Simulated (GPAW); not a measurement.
## Angle-resolved view of the (001) face of hcp Be (8-atom slab)

How far below the vacuum do the levels of the (001) face of hcp Be (8-atom slab) lie, and where along the normal do they sit?

Main program and level: GPAW 26.7.0; DFT, PBEsol, PAW datasets of GPAW, plane waves, scalar-relativistic.

### Step 1. The starting structure

It takes space group P6_3/mmc (No. 194, hexagonal). Conventional cell: a = 2.285 Å, b = 2.285 Å, c = 3.584 Å, α = 90.00°, β = 90.00°, γ = 120.00°. Nearest to Be lie 12 Be at 2.23 to 2.29 Å.

As a file:

```
Be
1.0
     2.28530    0.00000    0.00000
    -1.14265    1.97913    0.00000
     0.00000    0.00000    3.58420
Be
2
Direct
  0.66667 0.33333 0.75000
  0.33333 0.66667 0.25000
```

### Step 2. The crystal that the slab is cut from

The crystal itself, as given and without relaxation, is the reference for what the surface changes.

Input file run.py:

```python
import json
import numpy as np
from ase import Atoms
from ase.parallel import paropen
from gpaw import GPAW, PW, FermiDirac, Mixer, MixerDif, setup_paths

setup_paths.insert(0, '.')
atoms = Atoms(['Be', 'Be'],
              cell=[[2.2853, 0.0, 0.0], [-1.14265, 1.979128, 0.0], [0.0, 0.0, 3.5842]],
              scaled_positions=[[0.666667, 0.333333, 0.75], [0.333333, 0.666667, 0.25]],
              pbc=(True, True, True))
params = dict(mode=PW(420),
              xc='PBEsol',
              kpts={'size': (12, 12, 6), 'gamma': True},
              occupations=FermiDirac(0.05),
              nbands=-4,
              maxiter=200,
              txt='gs.txt')
atoms.calc = calc = GPAW(**params)
atoms.get_potential_energy()
ef = calc.get_fermi_level()
nk, ns = len(calc.get_ibz_k_points()), calc.get_number_of_spins()
out = dict(free=atoms.get_potential_energy(force_consistent=True), ef=ef, nel=calc.get_number_of_electrons(), cell=atoms.cell[:], frac=atoms.get_scaled_positions(wrap=False),
           eig=[[calc.get_eigenvalues(k, s) for k in range(nk)] for s in range(ns)], forces=atoms.get_forces(apply_constraint=False))
with paropen('out.json', 'w') as f:
    json.dump(out, f, default=lambda a: a.tolist())
```

Run with:

```bash
$ gpaw-setup -f PBEsol Be > setup.log
$ OMP_NUM_THREADS=1 mpirun -n 4 gpaw python run.py > run.log
```

Then come: relaxing the atoms; bands by layer. Settings of the main run: cutoff 420 eV, 18×18×1 k-mesh, Fermi-Dirac occupations, smearing width 0.05 eV, gpaw pw, DOS method Gaussian, spectral half width 0.1 eV, supercell matrix ([1, 0, 0], [0, 1, 0], [0, 0, 1]), primitive lattice ([2.2853, 0.0, 0.0], [-1.14265, 1.979128, 0.0], [0.0, 0.0, 26.5447]) Å, weights of the smooth orbitals' Fourier coefficients, renormalised.

Q: Predict the work function and states held at the top.

The Fermi level of the (001) face of hcp Be (8-atom slab) lies 5.43 eV below the vacuum. 4 levels of weight over 0.3 between −3.0 and 2.5 eV at the labelled points keep to the outer layers (over 36 % in the top region, under 6 % in the middle), as surface states do (in so thin a slab a quantum-well level with a node in the middle can look the same); of these the nearest to the zero is at -0.45 eV (K). Runs of this task that aren't shown: a run on the same cell and settings as one shown (GPAW).

```
work function          : 5.43 eV
states held at the top : -0.45 eV at K (45 % on each face); 0.87 eV at K (50 % on each face); -1.79 eV at M (49 % on each face); -2.60 eV at Γ (45 % on each face)
```

Small or evenly spaced maxima in the DOS and spectra can be ripples of the k-mesh or the slab's few quantum-well levels. The slab's own atoms span 12.6 Å, so bulk bands appear as a few quantum-well levels, and states of the two faces can mix.

Run times and hardware (GPAW, PBEsol, Be, cutoff 420 eV), all on 4 MPI ranks of Intel Xeon Platinum 8488C (Sapphire Rapids), shared host:

| run | atoms | k-mesh | wall time |
| --- | --- | --- | --- |
| SCF | 2 | 12×12×6 | 6.7 s |
| relaxation | 8 | 18×18×1 | 79 s |
| SCF and bands | 8 | 18×18×1 | 39 s |

[Logs are printed without paths, hosts, clocks, repeated set-up lines and the standing remarks that a program may print on its own settings, such as how far it seeks lower states.]

[Hosts, paths, dates, database ids (printed as entryN), source tags and the programs' standing remarks are cut or masked in the printed files.]

[Maps of the electrostatic potential energy from the unnamed code leave out the sawtooth potential of an applied field or a dipole correction, so their vacuum need not be flat; work functions include it.]
